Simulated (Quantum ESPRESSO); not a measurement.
# S K ELNES/XANES of ThS (Fm-3m) from DFT

Aim: the near-edge shape at the S K edge of ThS (Fm-3m), and what the core hole does to it.

Program: Quantum ESPRESSO 7.5. Level of theory: X-ray absorption near-edge structure, plane-wave PAW LDA, one-electron final states by a Lanczos continued fraction, without spin-orbit coupling. Results are calculated unless marked as measured.

## 1. The starting structure

Symmetry: Fm-3m, No. 225, cubic system. Conventional cell: a = 5.682 Å, b = 5.682 Å, c = 5.682 Å, α = 90.00°, β = 90.00°, γ = 90.00°. Th has 6 S at 2.84 Å nearest. Nearest to S lie 6 Th at 2.84 Å. Farther neighbours and most contacts between anions are not listed.

## 2. The field without a hole

The ground state comes first: it tells whether the system has a gap, which decides how the excited electron is treated.

scf.in reads:

```
&control
   calculation='scf', prefix='x', pseudo_dir='../pp', outdir='tmp', tprnfor=.true.
/
&system
   ibrav=0, nat=2, ntyp=2, nbnd=13
   ecutwfc=88, ecutrho=490
   occupations='smearing', smearing='mv', degauss=0.015
/
&electrons
   conv_thr=2.0e-08, electron_maxstep=120
   mixing_beta=0.5
/
ATOMIC_SPECIES
Th 1.0 Th.lda-spfn-kjpaw.UPF
S3 1.0 S.lda-nl-kjpaw.UPF
CELL_PARAMETERS angstrom
  0.00000000 2.84100000 2.84100000
  2.84100000 0.00000000 2.84100000
  2.84100000 2.84100000 0.00000000
ATOMIC_POSITIONS crystal
Th   0.00000000 0.00000000 0.00000000
S3   0.50000000 0.50000000 0.50000000
K_POINTS automatic
8 8 8 0 0 0
```

Th.lda-spfn-kjpaw.ld1.in reads:

```
&input
   title='Th', zed=90., rel=1, iswitch=3, dft='PZ',
   config='[Rn] 6d1.0 7s2.0 7p0. 5f1'
/
&inputp
   file_pseudopw='Th.lda-spfn-kjpaw.UPF', author='',
   lpaw=.true.,
   pseudotype=3,
   lloc=-1,
   rcloc=2.1,
   which_augfun='PSQ',
   rmatch_augfun_nc=.true.,
   nlcc=.true.,
   new_core_ps=.true.,
   rcore=1.1,
   tm=.true.,
   lgipaw_reconstruction=.true., use_paw_as_gipaw=.true.
/
8
6S  1  0  2.00  0.00  1.40  1.60  0.0
7S  2  0  2.00  0.00  1.40  1.60  0.0
6P  2  1  6.00  0.00  1.60  2.10  0.0
7P  3  1  0.00  4.00  1.60  2.10  0.0
6D  3  2  1.00  0.00  1.60  2.20  0.0
6D  3  2  0.00  4.80  1.60  2.20  0.0
5F  4  3  1.00  0.00  1.20  1.30  0.0
5F  4  3  0.00  3.10  1.20  1.30  0.0
```

S.lda-nl-kjpaw.ld1.in reads:

```
&input
   title='S', zed=16., rel=1, iswitch=3, dft='PZ',
   config='[Ne] 3s2 3p4 3d-1'
/
&inputp
   file_pseudopw='S.lda-nl-kjpaw.UPF', author='',
   lpaw=.true.,
   pseudotype=3,
   lloc=2,
   which_augfun='PSQ',
   rmatch_augfun_nc=.true.,
   nlcc=.true.,
   new_core_ps=.true.,
   rcore=1.5,
   tm=.true.,
   lgipaw_reconstruction=.true., use_paw_as_gipaw=.true.
/
5
3S  1  0  2.00  0.00  1.50  1.70  0.0
3S  1  0  0.00  6.00  1.50  1.70  0.0
3P  2  1  4.00  0.00  1.50  1.70  0.0
3P  2  1  0.00  3.00  1.50  1.70  0.0
3D  3  2  0.00  1.50  1.60  1.60  0.0
```

Run with:

```bash
> OMP_NUM_THREADS=1 mpirun --oversubscribe --bind-to none -np 4 pw.x -nk 4 -in scf.in > scf.out
```

Output:

```text
     [... banner and references ...]
using ibrav=0 with symmetry is DISCOURAGED, use correct ibrav instead

     G-vector sticks info
     --------------------

     Using Slab Decomposition

     bravais-lattice index     =            0
     lattice parameter (alat)  =       7.5925  a.u.
     unit-cell volume          =     309.4855 (a.u.)^3
     number of atoms/cell      =            2
     number of atomic types    =            2
     number of electrons       =        18.00
     number of Kohn-Sham states=           13
     kinetic-energy cutoff     =      88.0000  Ry
     charge density cutoff     =     490.0000  Ry
     scf convergence threshold =      2.0E-08
     mixing beta               =       0.5000
     number of iterations used =            8  plain     mixing
     Exchange-correlation= SLA  PZ   NOGX NOGC
                           (   1   1   0   0   0   0   0)

     celldm(1)=   7.592505  celldm(2)=   0.000000  celldm(3)=   0.000000
     celldm(4)=   0.000000  celldm(5)=   0.000000  celldm(6)=   0.000000

     crystal axes: (cart. coord. in units of alat)
               a(1) = (   0.000000   0.707107   0.707107 )
               a(2) = (   0.707107   0.000000   0.707107 )
               a(3) = (   0.707107   0.707107   0.000000 )

     reciprocal axes: (cart. coord. in units 2 pi/alat)
               b(1) = ( -0.707107  0.707107  0.707107 )
               b(2) = (  0.707107 -0.707107  0.707107 )
               b(3) = (  0.707107  0.707107 -0.707107 )

     PseudoPot. #1 for Th:     Pseudo is Projector augmented-wave + core cor, Zval = 12.0

     ../pp/S.lda-nl-kjpaw.UPF
     Pseudo is Projector augmented-wave + core cor, Zval =  6.0
     Shape of augmentation charge: PSQ
     Using radial grid of 1151 points,  4 beta functions with:
                l(1) =   0
                l(2) =   0
                l(3) =   1
                l(4) =   1
     Q(r) pseudized with 0 coefficients

     atomic species   valence    mass     pseudopotential
     Th               12.00     1.00000     Th( 1.00)
     S3                6.00     1.00000     S ( 1.00)

     48 Sym. Ops., with inversion, found

   Cartesian axes

     site n.     atom                  positions (alat units)
         1        Th     tau(   1) = (   0.0000000   0.0000000   0.0000000  )
         2        S3     tau(   2) = (   0.7071068   0.7071068   0.7071068  )

     number of k points=    29  Marzari-Vanderbilt smearing, width (Ry)=  0.0150
                       cart. coord. in units 2pi/alat
        k(    1) = (   0.0000000   0.0000000   0.0000000), wk =   0.0039062
        k(    2) = (   0.0883883   0.0883883  -0.0883883), wk =   0.0312500
        k(    3) = (   0.1767767   0.1767767  -0.1767767), wk =   0.0312500
        k(    4) = (   0.2651650   0.2651650  -0.2651650), wk =   0.0312500
        k(    5) = (  -0.3535534  -0.3535534   0.3535534), wk =   0.0156250
[...]
k(   27) = (   0.0000000  -0.3535534   0.5303301), wk =   0.0937500
        k(   28) = (  -0.7071068   0.1767767  -0.0000000), wk =   0.0468750
        k(   29) = (  -0.7071068   0.3535534   0.0000000), wk =   0.0234375

     Dense  grid:    56833 G-vectors     FFT dimensions: (  54,  54,  54)

     Smooth grid:    34429 G-vectors     FFT dimensions: (  45,  45,  45)

     Initial potential from superposition of free atoms

     starting charge      17.9935, renormalised to      18.0000
     Starting wfcs are   21 randomized atomic wfcs
     Checking if some PAW data can be deallocated...

     per-process dynamical memory:    56.8 Mb

     Self-consistent Calculation

     iteration #  1     ecut=    88.00 Ry     beta= 0.50
     Davidson diagonalization with overlap
     ethr =  1.00E-02,  avg # of iterations =  2.8

     Threshold (ethr) on eigenvalues was too large:
     Diagonalizing with lowered threshold

     Davidson diagonalization with overlap
[...]
iteration #  8     ecut=    88.00 Ry     beta= 0.50
     Davidson diagonalization with overlap
     ethr =  1.74E-08,  avg # of iterations =  3.0

     total energy              =   -1003.75648640 Ry
     estimated scf accuracy    <       0.00000037 Ry

     iteration #  9     ecut=    88.00 Ry     beta= 0.50
     Davidson diagonalization with overlap
     ethr =  2.04E-09,  avg # of iterations =  5.3

     End of self-consistent calculation

          k = 0.0000 0.0000 0.0000 (  4285 PWs)   bands (ev):

   -25.2438  -2.7661  -2.7661  -2.7661   0.0137  10.7439  10.7439  10.7439
    14.2960  14.2960  14.2960  15.5240  15.5472

          k = 0.0884 0.0884-0.0884 (  4333 PWs)   bands (ev):

   -25.2347  -3.1372  -2.7791  -2.7791   0.4531  10.1525  10.4219  10.4219
    14.1106  14.5191  14.5191  15.9228  15.9230

          k = 0.1768 0.1768-0.1768 (  4321 PWs)   bands (ev):

   -25.2126  -3.7889  -2.8101  -2.8101   1.2840   9.0633   9.8143   9.8143
    14.2004  15.0881  15.0881  16.5191  16.5199

          k = 0.2652 0.2652-0.2652 (  4308 PWs)   bands (ev):

   -25.1904  -4.2830  -2.8406  -2.8406   1.9874   8.1718   9.3403   9.3403
    14.8069  15.7032  15.7032  16.8004  16.8014

          k =-0.3536-0.3536 0.3536 (  4338 PWs)   bands (ev):

   -25.1811  -4.4615  -2.8531  -2.8531   2.2666   7.8255   9.1686   9.1686
    15.3414  15.9595  15.9596  17.2454  17.5440

          k = 0.1768 0.0000 0.0000 (  4332 PWs)   bands (ev):

[...]
k = 0.2652 0.0884-0.0884 (  4326 PWs)   bands (ev):

[...]
k = 0.3536 0.1768-0.1768 (  4308 PWs)   bands (ev):

[...]
k =-0.2652-0.4419 0.4419 (  4323 PWs)   bands (ev):

[...]
k =-0.1768-0.3536 0.3536 (  4312 PWs)   bands (ev):

[...]
k =-0.0884-0.2652 0.2652 (  4303 PWs)   bands (ev):

[...]
k = 0.0000-0.1768 0.1768 (  4323 PWs)   bands (ev):

[...]
k = 0.3536 0.0000 0.0000 (  4336 PWs)   bands (ev):

[...]
k = 0.4419 0.0884-0.0884 (  4314 PWs)   bands (ev):

[...]
k =-0.1768-0.5303 0.5303 (  4311 PWs)   bands (ev):

[...]
k = 0.0000-0.3536 0.3536 (  4323 PWs)   bands (ev):

[...]
k = 0.5303-0.0000 0.0000 (  4308 PWs)   bands (ev):

[...]
k = 0.0000-0.5303 0.5303 (  4300 PWs)   bands (ev):

[...]
k =-0.7071 0.0000 0.0000 (  4264 PWs)   bands (ev):

[...]
k = 0.3536 0.1768 0.0000 (  4321 PWs)   bands (ev):

[...]
k =-0.1768-0.3536 0.5303 (  4334 PWs)   bands (ev):

[...]
k =-0.1768-0.5303 0.7071 (  4300 PWs)   bands (ev):

[...]
k =-0.0884-0.4419 0.6187 (  4306 PWs)   bands (ev):

[...]
k = 0.0000-0.3536 0.5303 (  4314 PWs)   bands (ev):

   -25.1671  -3.9188  -3.4365  -3.0681   1.3595   8.8588   9.9416  10.6746
    14.5507  14.8740  16.2439  16.4078  16.7879

          k =-0.7071 0.1768-0.0000 (  4288 PWs)   bands (ev):

   -25.1615  -3.7232  -3.3478  -3.2841   0.6569   9.9648  10.7697  10.9701
    12.7852  15.9336  16.4917  16.7078  16.7303

          k =-0.7071 0.3536 0.0000 (  4284 PWs)   bands (ev):

   -25.1613  -3.5100  -3.5100  -3.4874   1.0811   9.0857  10.7635  10.7635
    14.4353  14.4353  16.6101  16.6103  16.7250

     the Fermi energy is    14.8513 ev

!    total energy              =   -1003.75648659 Ry
     total all-electron energy =    -53665.419801 Ry
     estimated scf accuracy    <          9.7E-09 Ry
     smearing contrib. (-TS)   =      -0.00049917 Ry
     internal energy E=F+TS    =   -1003.75598742 Ry

     The total energy is F=E-TS. E is the sum of the following terms:
     one-electron contribution =      10.32245313 Ry
     hartree contribution      =       7.67269711 Ry
     xc contribution           =    -100.18653198 Ry
     ewald contribution        =     -91.47414905 Ry
     one-center paw contrib.   =    -830.09045662 Ry

     convergence has been achieved in   9 iterations

     Forces acting on atoms (cartesian axes, Ry/au):

     atom    1 type  1   force =    -0.00000000   -0.00000000    0.00000000
     atom    2 type  2   force =    -0.00000000   -0.00000000    0.00000000

     Total force =     0.000000     Total SCF correction =     0.000000

     XML data file, charge density, pseudopotentials, collected wavefunctions

=------------------------------------------------------------------------------=
   JOB DONE.
=------------------------------------------------------------------------------=
```

Wall time 31 s (4 MPI ranks of Arm Neoverse N1, shared host); peak memory 0.22 GiB.

Absorbing atoms carry a label of their own (element plus a letter or digit), as the spectrum program needs them as separate species.

The mesh shows no gap, so the system is treated as a metal and the core electron is put at the Fermi level (neutral cell).

## 3. Spectrum without a core hole, S atom 2

This cheap baseline ignores the attraction of the hole: it shows the absorber's empty states as they are in the ground state.

The absorber has 6 Th at 2.84 Å (octahedral, site symmetry m-3m).

xspectra.in reads:

```
&input_xspectra
   calculation='xanes_dipole', edge='K'
   prefix='x', outdir='tmp', xiabs=2, xe0=14.8513
   xonly_plot=.false., x_save_file='xanes.sav'
   xniter=3000, xcheck_conv=20, xerror=0.005
   xcoordcrys=.false., xepsilon(1)=1, xepsilon(2)=0, xepsilon(3)=0
/
&plot
   xnepoint=413, xemin=-10, xemax=45, terminator=.true., cut_occ_states=.true.
   xgamma=0.4
/
&pseudos
   filecore='../S.wfc'
/
&cut_occ
   cut_desmooth=0.1, cut_stepl=0.05, cut_stepu=0.05, cut_ierror=1e-5
/
8 8 8 0 0 0
```

Run with:

```bash
> OMP_NUM_THREADS=1 mpirun --oversubscribe --bind-to none -np 4 xspectra.x -nk 4 -in xspectra.in > xspectra.out
```

Output:

```text
     [... banner and references ...]
Reading input_file

     calculation: xanes_dipole

     xepsilon  [cartesian coordinates]:   1.000000   0.000000   0.000000

     xonly_plot: FALSE
        => complete calculation: Lanczos + spectrum plot

     filecore (core-wavefunction file): ../S.wfc

     main plot parameters:
        cut_occ_states: TRUE
        gamma_mode:  constant
        -> using xgamma [eV]:  0.40
        xemin [eV]: -10.00
        xemax [eV]:  45.00
        xnepoint:  413
        xe0 [eV]:  14.851300 (energy zero read in input file)

[...]
Results of STEP 1 successfully written in x_save_file
     x_save_file name:
     ->  xanes.sav
     x_save_file version:  2

     ... End STEP 1 ...

     ... Begin STEP 2 ...

     The spectrum is calculated using the following parameters:
        xe0 [eV]:   14.8513
        the occupied states are elimintate from the spectrum
        xemin [eV]: -10.00
        xemax [eV]:  45.00
        xnepoint:  413
        constant broadening parameter [eV]:    0.400
        Core level energy [eV]:  -2472.
         (from electron binding energy of neutral atoms in X-ray data booklet)

     Cross-section successfully written in xanes.dat

     ... End STEP 2 ...

                                END JOB XSpectra
```

Elapsed: 3.3 min, on 4 MPI ranks; peak memory 0.19 GiB.

The S K spectrum, S atom 2, no core hole (energy from the energy zero of the input (xe0, at the border of filled and empty states); intensity scaled to a mean of 1 over the first 20 eV; the points at xe0, where the cut of filled states can leave a spike, are interpolated):

```csv
E (eV),intensity
-2.0,0.05
-1.5,0.06
-1.0,0.08
-0.5,0.12
0.0,0.22
0.5,0.33
1.0,0.43
1.5,0.59
2.0,0.61
2.5,0.80
3.0,1.50
3.5,2.01
4.0,1.91
4.5,1.68
5.0,1.53
5.5,1.26
6.0,1.12
6.5,1.24
7.0,1.41
7.5,1.41
8.0,1.94
8.5,2.00
9.0,1.50
9.5,1.00
10.0,0.80
10.5,0.77
11.0,0.81
11.5,0.65
12.0,0.73
12.5,0.96
13.0,0.81
13.5,0.95
14.0,1.01
14.5,0.80
15.0,0.61
15.5,0.71
16.0,0.73
16.5,0.88
17.0,0.82
17.5,0.73
18.0,0.72
18.5,0.63
19.0,0.69
19.5,0.62
20.0,0.57
20.5,0.60
21.0,0.61
21.5,0.54
22.0,0.60
22.5,0.99
23.0,0.97
23.5,0.94
24.0,0.98
24.5,0.99
25.0,1.00
25.5,0.87
26.0,0.83
26.5,0.93
27.0,1.11
27.5,1.28
28.0,1.29
28.5,1.33
29.0,1.33
29.5,1.16
30.0,1.09
30.5,1.36
31.0,1.31
31.5,1.24
32.0,1.09
```

Main maxima below 24 eV (height): 3.6 eV (2.05), 7.0 eV (1.41), 8.4 eV (2.02), 12.4 eV (0.98), 13.9 eV (1.02) and 22.7 eV (1.05). A K edge sees empty p states; the first features are S p mixed into the empty 5f states of Th, followed by its 6d bands.

## 4. Another broadening

The final state's lifetime shortens with energy, so measured features broaden above the edge; the saved Lanczos coefficients are redrawn with a width that grows.

xspectra_plot.in reads:

```
&input_xspectra
   calculation='xanes_dipole', edge='K'
   prefix='x', outdir='tmp', xiabs=2, xe0=14.8513
   xonly_plot=.true., x_save_file='xanes.sav'
   xniter=3000, xcheck_conv=20, xerror=0.005
   xcoordcrys=.false., xepsilon(1)=1, xepsilon(2)=0, xepsilon(3)=0
/
&plot
   xnepoint=413, xemin=-10, xemax=45, terminator=.true., cut_occ_states=.true.
   gamma_mode='variable', gamma_energy(1)=4, gamma_energy(2)=25, gamma_value(1)=0.3, gamma_value(2)=2.5
/
&pseudos
   filecore='../S.wfc'
/
&cut_occ
   cut_desmooth=0.1, cut_stepl=0.05, cut_stepu=0.05, cut_ierror=1e-5
/
8 8 8 0 0 0
```

Run with:

```bash
> OMP_NUM_THREADS=1 xspectra.x -in xspectra_plot.in > xspectra_plot.out
```

Output:

```text
     [... banner and references ...]
Reading input_file
     -------------------------------------------------------------------------

     calculation: xanes_dipole

     xonly_plot: TRUE
        => only the spectrum plot

     main plot parameters:
        cut_occ_states: TRUE
        gamma_mode:  variable
        -> first, constant up to point ( 4.00, 0.30) [eV]
        -> then, linear up to point (25.00, 2.50) [eV]
        -> finally, constant up to xemax
        xemin [eV]: -10.00
        xemax [eV]:  45.00
        xnepoint:  413
[...]
xemin [eV]: -10.00
        xemax [eV]:  45.00
        xnepoint:  413
        energy-dependent broadening parameter:
         -> first, constant up to point ( 4.00, 0.30) [eV]
         -> then, linear up to point (25.00, 2.50) [eV]
         -> finally, constant up to xemax
        Core level energy [eV]:  -2472.
         (from electron binding energy of neutral atoms in X-ray data booklet)

     Cross-section successfully written in xanes.dat

     -------------------------------------------------------------------------
                                END JOB XSpectra
     -------------------------------------------------------------------------
[key lines of the parts left out:]
Fermi level [eV]:  15.0962
```

The job ended after 7.6 s (1 MPI rank; peak memory 0.06 GiB).

With a Lorentzian half width 0.3 eV up to 4 eV, rising linearly to 2.5 eV at 25 eV, the maxima are 1.6 eV (0.62), 3.6 eV (2.20), 8.2 eV (1.68) and 13.4 eV (0.86).

## 5. Supercell without a hole, the energy reference

The photon energy needs a difference of total energies, so the cell and mesh of the coming hole run are first run without a hole.

scf.in reads:

```
&control
   calculation='scf', prefix='x', pseudo_dir='../pp', outdir='tmp', tprnfor=.true.
/
&system
   ibrav=0, nat=8, ntyp=2, nbnd=44
   ecutwfc=88, ecutrho=490
   occupations='smearing', smearing='mv', degauss=0.015
/
&electrons
   conv_thr=8.0e-08, electron_maxstep=120
   mixing_beta=0.5
/
ATOMIC_SPECIES
Th 1.0 Th.lda-spfn-kjpaw.UPF
S 1.0 S.lda-nl-kjpaw.UPF
CELL_PARAMETERS angstrom
  0.00000000 -5.68200000 0.00000000
  -5.68200000 0.00000000 0.00000000
  0.00000000 0.00000000 -5.68200000
ATOMIC_POSITIONS crystal
Th   0.00000000 0.00000000 0.00000000
Th   0.50000000 0.00000000 0.50000000
Th   0.00000000 0.50000000 0.50000000
Th   0.50000000 0.50000000 0.00000000
S    0.50000000 0.50000000 0.50000000
S    0.00000000 0.50000000 0.00000000
S    0.50000000 0.00000000 0.00000000
S    0.00000000 0.00000000 0.50000000
K_POINTS automatic
5 5 5 0 0 0
```

Run with:

```bash
> OMP_NUM_THREADS=1 mpirun --oversubscribe --bind-to none -np 4 pw.x -nk 4 -in scf.in > scf.out
```

Output:

```text
     [... banner and references ...]
[banner, memory and clock lines left out]
Found identity + ( -0.5000  0.0000 -0.5000) symmetry
     This is a supercell, fractional translations are disabled
     using ibrav=0 with symmetry is DISCOURAGED, use correct ibrav instead

     G-vector sticks info

     bravais-lattice index     =            0
     lattice parameter (alat)  =      10.7374  a.u.
     unit-cell volume          =    1237.9420 (a.u.)^3
[...]
atom    1 type  1   force =    -0.00000000   -0.00000000   -0.00000000
     atom    2 type  1   force =    -0.00000000   -0.00000000   -0.00000000
     atom    3 type  1   force =    -0.00000000   -0.00000000   -0.00000000
[...]
atom    7 type  2   force =    -0.00000000   -0.00000000   -0.00000000
     atom    8 type  2   force =    -0.00000000   -0.00000000   -0.00000000

     Total force =     0.000000     Total SCF correction =     0.000000

     XML data file, charge density, pseudopotentials, collected wavefunctions
[key lines of the parts left out:]
!    total energy              =   -4015.03500859 Ry
the Fermi energy is    14.9370 ev
convergence has been achieved in   9 iterations
```

It took 2.6 min on 4 MPI ranks; peak memory 0.77 GiB; 10 min of CPU time.

Reference energy: -2920621.056 eV with the cores included.

[end of part 1 of 3]

[Banner, clock and machine lines of the logs are left out without a mark of their own.]

[Logs are printed without paths, hosts, clocks, repeated set-up lines and the standing remarks that a program may print on its own settings, such as how far it seeks lower states.]

[Hosts, paths, dates, database ids (printed as entryN), source tags and the programs' standing remarks are cut or masked in the printed files.]

[Lists of maxima count a maximum above −3 eV only where it reaches 4 % of the highest in the window and stands out from its surroundings by 2 % of it (1.5 % where it reaches 55 %); shoulders and weaker maxima are passed over, and of the rest the first, up to two pre-edge ones and the few strongest are named.]
